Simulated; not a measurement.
# Where V_O puts its levels in the gap of TiO2 (Pbcn), part 2 of 2

Aim: at which Fermi levels does V_O in TiO2 (Pbcn) change its charge? The model is a cell of 96 host atoms with 1 O taken out.

Place-levels on r2SCAN runs: charge-transition levels and formation energies with image-charge correction and potential alignment at the atomic sites; PAW set soft_1.

So far. Step 3 (place-levels, r2SCAN): Under r2SCAN the gap is 3.05 eV, (+2/+1) 3.02, (+1/0) 3.03, (0/−1) 3.14 (outside the gap) eV.

## Step 4: The same at the relaxations' own k-points

The relaxations' own energies give the levels at their sampling, for comparison.

File levels.relax_mesh.yaml:

```yaml
host:
  run: host.relax.run
  levels_from: { run: edges.relax.run }
states: [qm1_M1.relax.run, q0.relax.run, qp1_M1.relax.run, qp2.relax.run, q0_M2.relax.run]
chemical_potentials:
  O:
    energy: -565.989614
    dataset: <sha256 of the dataset>
```

Launch:

```console
> dft place-levels levels.relax_mesh.yaml -- --threads 8 --pin off --max-ram 15073MiB
```

Numbers of over 12 decimals in the logs are rounded to 6 here.

Output:

```text
(+2/+1) 3.022 eV above the valence edge, 0.024 eV under the conduction edge; not on the lower envelope
(+1/0) 3.021 eV above the valence edge, 0.025 eV under the conduction edge; not on the lower envelope
(0/-1) 3.147 eV above the valence edge, in the conduction band
[...]
formation energy of charge +2: -0.350 eV with the Fermi level at the valence edge
formation energy of charge +1: +2.672 eV with the Fermi level at the valence edge
formation energy of charge 0: +5.692 eV with the Fermi level at the valence edge
formation energy of charge -1: +8.839 eV with the Fermi level at the valence edge
  edges by r2scan of host.levels_from (edges.relax.run), its mesh sampled to repeats of 27.28 Å (the valence edge +0.137 eV and the conduction edge -0.074 eV from those of the host's own run), gap 3.046 eV; the host is sampled to repeats of 13.36 Å
[... the lines on each state left out ...]
```

Wall time 0.2 s (8 threads of Arm Neoverse V2, shared host).

Levels between neighbouring charges, in eV above the valence top:

```csv
,gap (eV),(+2/+1),(+1/0),(0/−1)
"one point at (¼, ¼, ¼)",3.05,3.02,3.02,3.15
a 2×2×2 shifted mesh,3.05,3.02,3.03,3.14
```

Going from one point at (¼, ¼, ¼) to a 2×2×2 shifted mesh moves the levels that carry no band-filling term by up to 0.01 eV and formation energies against the elements by up to 0.01 eV.

## Step 5: Placing the levels, PBEsol

PBEsol on the same structure is run to see how far the result rests on the functional, though not on the errors that semilocal functionals share; the sampling changes too, to one point at (¼, ¼, ¼), so differences hold both changes.

File qm1_M1.pbesol/input.yaml:

```yaml
crystal:
  checkpoint: "../qm1_M1.relax.run"
  host: checkpoint
total_charge: -1
basis:
  ecutwfc: 420
  xc_grid: 2
hamiltonian:
  xc: pbesol
  pseudopotentials: { kind: paw, paw: { folder: soft_1 }, xc_functional: pbe }
kpoints:
  mp_grid: { grid: [1, 1, 1], shift: [0.25, 0.25, 0.25] }
magnetization:
  spin_polarized: true
  initial_magnetization: 1
  spin_locking: { lock_magnetization: hard }
scf:
  occupations: { method: fermi_dirac, width: 0.01 }
  max_iter: 100
output:
  forces: true
  eigenvalues: true
  charged_corrections:
    epsilon: [8.12, 6.56, 7.66]
    static_epsilon: [96.87, 32.6, 88.33]
    defect_position: [0.385565, 0.559081, 0.540417]
  eigenstates: { localisation: true }
  populations: true
  efg: {}
  band_densities: [{ bands: [v1, v1] }, { bands: [c1, c1] }]
  write_density: true
  write_potential: true
  volumetric_format: npy
checkpoint:
  write: "../qm1_M1.pbesol.run"
  compress: false
  write_wavefunctions: false
  write_every: 100000
```

It took 2 min on 8 threads; peak memory 4.5 GiB.

File levels.pbesol.yaml:

```yaml
host:
  run: host.pbesol.run
  levels_from: { run: edges.pbesol.run }
states: [qm1_M1.pbesol.run, q0.pbesol.run, qp1_M1.pbesol.run, qp2.pbesol.run, q0_M2.pbesol.run]
geometry_from:
  qm1_M1.pbesol.run: qm1_M1.relax.run
  q0.pbesol.run: q0.relax.run
  qp1_M1.pbesol.run: qp1_M1.relax.run
  qp2.pbesol.run: qp2.relax.run
  q0_M2.pbesol.run: q0_M2.relax.run
  host.pbesol.run: host.relax.run
chemical_potentials:
  O:
    energy: -558.291301
    dataset: <sha256 of the dataset>
```

Launch:

```console
> dft place-levels levels.pbesol.yaml -- --threads 8 --pin off --max-ram 15073MiB
```

Output:

```text
(+2/+1) 2.756 eV above the valence edge, in the conduction band; not on the lower envelope
(+1/0) 2.681 eV above the valence edge, in the conduction band; not on the lower envelope
(0/-1) 2.771 eV above the valence edge, in the conduction band
(+2/0) 2.719 eV above the valence edge, in the conduction band: charges between them are lowest nowhere
formation energy of charge +2: -0.110 eV with the Fermi level at the valence edge
formation energy of charge +1: +2.646 eV with the Fermi level at the valence edge
formation energy of charge 0: +5.327 eV with the Fermi level at the valence edge
formation energy of charge -1: +8.098 eV with the Fermi level at the valence edge
  edges by pbesol of host.levels_from (edges.pbesol.run), its mesh sampled to repeats of 27.28 Å (the valence edge +0.136 eV and the conduction edge -0.097 eV from those of the host's own run), gap 2.638 eV; the host is sampled to repeats of 13.36 Å
[... the lines on each state left out ...]
```

It took 0.35 s on 8 threads.

Under PBEsol the gap is 2.64 eV, (+2/+1) 2.76 (outside the gap), (+1/0) 2.68 (outside the gap), (0/−1) 2.77 (outside the gap) eV.

## Step 6: Cost and result

Levels between neighbouring charges, in eV above each run's own valence top:

```csv
,gap (eV),(+2/+1),(+1/0),(0/−1),CPU time a state at this stage (restarts are quicker than cold starts)
"r2SCAN, 2×2×2 shifted mesh",3.05,3.02,3.03,3.14,36 min
"PBEsol on r2SCAN structures, (¼, ¼, ¼)",2.64,2.76,2.68,2.77,8.9 min
```

## Step 7: Outcome

| Property | Result |
| --- | --- |
| gap of the host | 3.05 eV (r2SCAN) |
| level (plus 2/plus 1) | 3.02 eV above the valence top |
| level (plus 1/0) | 3.03 eV above the valence top |
| level (0/minus 1) | 3.14 eV above the valence top, past the conduction bottom |
| lowest of the charges placed, just above the valence top (0.02 eV) | +2 |
| lowest of the charges placed, just below the conduction bottom (0.02 eV) | +1 |
| lowest formation energy at mid-gap of the charges run, elemental references | 2.70 eV |

**Reading.** Of the charges placed (−1, 0, +1 and +2), the lowest changes at 3.02 eV (+2/+1) above the valence top, in a gap of 3.05 eV. (+2/+1) lies nearer to a band edge than the share of the finite-size correction in it (0.06 eV), and that correction holds for a localised charge alone. (+2/+1), (+1/0) and (0/−1) lie 0.02, 0.02 and 0.09 eV from a band edge, less than the doubt on such levels. Charges above +2 were not placed, so these runs say nothing of levels that involve them. States placed: +2 at 0 μB; +1 at 1 μB; 0 at 2 μB and 0 μB; −1 at 1 μB. Other spin states or structures, where not listed, weren't placed. Going from one point at (¼, ¼, ¼) to a 2×2×2 shifted mesh moves the levels that carry no band-filling term by up to 0.01 eV and formation energies against the elements by up to 0.01 eV. The program doubts the alignment of potentials for at least one state, a sign that the cell is small. What this leaves open: r2SCAN makes the gap too small and tends to spread out bound carriers; where a gas molecule sets a chemical potential or the host's formation energy, its binding is uncorrected.

[Logs are printed without paths, hosts, clocks, repeated set-up lines and the standing remarks that a program may print on its own settings, such as how far it seeks lower states.]

[Hosts, paths, dates, database ids (printed as entryN), source tags and the programs' standing remarks are cut or masked in the printed files.]

[Where a table of states has a column of steps, it counts the stored structures, which are thinned; the runs took as many ionic steps or more.]

[A defect's name tells the site on which it was built; relaxed atoms can leave that site.]

[For some hosts the program warned that the k-mesh of the response run may be too coarse for force constants and the static dielectric constant; such warnings are not shown here.]
